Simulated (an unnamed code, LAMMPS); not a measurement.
# Amorphous ZrO2 (84 atoms), relaxed: mesh and functional compared

Which bonds does the relaxation leave, and how do the Kohn-Sham gap, forces and pressure change with k-mesh and functional?

Calculated with the unnamed code: Kohn-Sham DFT, PBE, PAW (set soft_2), plane waves; cutoff 420 eV, Γ point, fermi-dirac smearing of 0.025 eV.

**The cell**

Density at the start: 5.20 g/cm³. The cell holds 84 atoms: 28 Zr and 56 O. Its edges and angles: a = 10.328 Å, b = 10.328 Å, c = 10.328 Å, α = 90.0°, β = 90.0°, γ = 90.0°. 84 atoms (28 Zr, 56 O) placed at random at 5.2 g/cm³, melted at 5000 K for 10 ps at fixed volume with the Morse and Coulomb pair potential with partial charges (Pedone, Malavasi, Menziani, Cormack and Segre, J. Phys. Chem. B 110, 11780 (2006)). Quenched from 5000 K to 300 K at 50 K/ps and fixed volume, held 5 ps, then minimised at fixed cell.

Cell and atoms were relaxed with PBE. The walk converged after 13 steps by the program's count, with a largest force component of 0.0132 eV/Å; it began at an r.m.s. force component of 0.36 eV/Å. The edges went from 10.328, 10.328, 10.328 to 10.502, 10.176, 10.162 Å, and the volume from 13.116 to 12.926 Å³ an atom (-1.4 %).

The input of the reference single point:

```yaml
crystal:
  lattice:
    - [10.50175, -0.09922, 0.02192]
    - [-0.09922, 10.17516, 0.01634]
    - [0.02192, 0.01634, 10.16233]
  atoms:
    - { symbol: Zr, position: [0.43936, 0.42649, 0.6439] }
    - { symbol: Zr, position: [0.70558, 0.1982, 0.7347] }
    - { symbol: Zr, position: [0.75794, 0.54097, 0.56629] }
    - { symbol: Zr, position: [0.25834, 0.80444, 0.03143] }
    [... 78 atom lines left out ...]
    - { symbol: O, position: [0.55755, 0.97781, 0.15277] }
    - { symbol: O, position: [0.16356, 0.5237, 0.33992] }
kpoints:
  mp_grid: { grid: [1, 1, 1] }
hamiltonian:
  xc: pbe
scf:
  occupations: { method: fermi_dirac, width: 0.025 }
output:
  forces: true
  stress: true
  populations: true
  dos:
    method: { smearing: { sigma: 0.08 } }
    de: 0.05
    projected: { site_lists: { O: [O], Zr: [Zr] } }
  eigenvalues: true
  write_density: true
  write_potential: true
  volumetric_format: npy
```

**Bonds after relaxation**

Bonds by pair of elements; cutoffs follow the first minimum of g(r), held within bounds set by covalent radii, and pairs that aren't listed don't count as bonded:

```
pair A-B  cutoff (Å)  bonds  mean length (Å)  spread (Å)  shortest (Å)  B about A  A about B
    O-Zr        2.82    177             2.16        0.13          1.92       3.16       6.32
```

How many atoms have how many bonded neighbours:

```
element  mean  2   3   4  5   6  7  8
      O  3.16  2  43  11  0   0  0  0
     Zr  6.32  0   0   0  2  16  9  1
```

**Levels of theory**

Single points at the relaxed geometry:

| functional | k-mesh | Kohn-Sham gap (eV) | pressure (GPa) | r.m.s. force component (eV/Å) | SCF cycles | time |
| --- | --- | --- | --- | --- | --- | --- |
| PBE | 1×1×1 | 3.408 | -0.03 | 0.004 | 9 | 25 s |
| PBE | 2×2×2 | 3.365 | 0.00 | 0.023 | 9 | 3.9 min |
| HSE06 | 1×1×1 | 4.939 | -5.43 | 0.101 | 20 | 7.2 min |
| r2SCAN | 1×1×1 | 3.866 | -3.30 | 0.035 | 10 | 53 s |
| PBEsol | 1×1×1 | 3.351 | -5.73 | 0.057 | 10 | 25 s |

The gap is that between the highest filled and lowest empty Kohn-Sham level on the run's k-points. Cutoffs: 420 eV for PBE, HSE06 and PBEsol; 500 eV for r2SCAN. Times come from shared hosts and are rough.

**Findings**

By these cutoffs 77 % of O atoms have 3 and 57 % of Zr atoms have 6 neighbours. The Kohn-Sham gap is 3.41 eV with PBE on the 1×1×1 mesh and 3.37 eV on 2×2×2. On the 1×1×1 mesh HSE06 changes the gap by +1.53 eV against PBE. Carrying that shift over to the 2×2×2 mesh gives 3.37 + 1.53 = 4.90 eV, an estimate that takes the shift to be alike at all k-points. On the reference's mesh the gap changes with r2SCAN by +0.46 eV and PBEsol by -0.06 eV. Against the reference the pressure changes with HSE06 by -5.4 GPa, r2SCAN by -3.3 GPa and PBEsol by -5.7 GPa; a negative change means a smaller volume than PBE would take. The denser mesh moves the energy by -0.3 meV/atom and the pressure by +0.02 GPa.

Limits: All single points share the geometry relaxed with PBE. One sample; tail or defect levels can set the gap of a disordered cell. The quench rate of 50 K/ps is many orders above laboratory rates, so the cell is likely richer in defects and strain than a real sample. The network of bonds at the start is that of the classical potential that made the cell, and needn't be the one that DFT or experiment would give. In some runs the program notes that it cut back its work space to fit the memory limit, the exchange threshold is loose for the stress and the SCF threshold is loose for the stress.

Measured cost of this study's runs, whether or not they are used above (ZrO2, 84 atoms), on shared hosts:

| program | run | level | k-mesh | cutoff | hardware | wall time |
| --- | --- | --- | --- | --- | --- | --- |
| unnamed code | SCF | PBE | 1×1×1 | 420 eV | 4 threads of Arm Neoverse V1 | 14 s |
| unnamed code | cell relaxation | PBE | 1×1×1 | 420 eV | 4 threads of Arm Neoverse V1 | 3.6 min |
| unnamed code | SCF and DOS | PBE | 1×1×1 | 420 eV | 4 threads of Arm Neoverse V1 | 25 s |
| unnamed code | SCF and DOS | PBE | 2×2×2 | 420 eV | 4 threads of Arm Neoverse V1 | 3.9 min |
| unnamed code | SCF and DOS | HSE06 | 1×1×1 | 420 eV | 4 threads of Arm Neoverse V1 | 7.2 min |
| unnamed code | SCF and DOS | r2SCAN | 1×1×1 | 500 eV | 4 threads of Arm Neoverse V1 | 53 s |
| unnamed code | SCF and DOS | PBEsol | 1×1×1 | 420 eV | 4 threads of Arm Neoverse V1 | 25 s |

[Logs are printed without paths, hosts, clocks, repeated set-up lines and the standing remarks that a program may print on its own settings, such as how far it seeks lower states.]

[Hosts, paths, dates, database ids (printed as entryN), source tags and the programs' standing remarks are cut or masked in the printed files.]
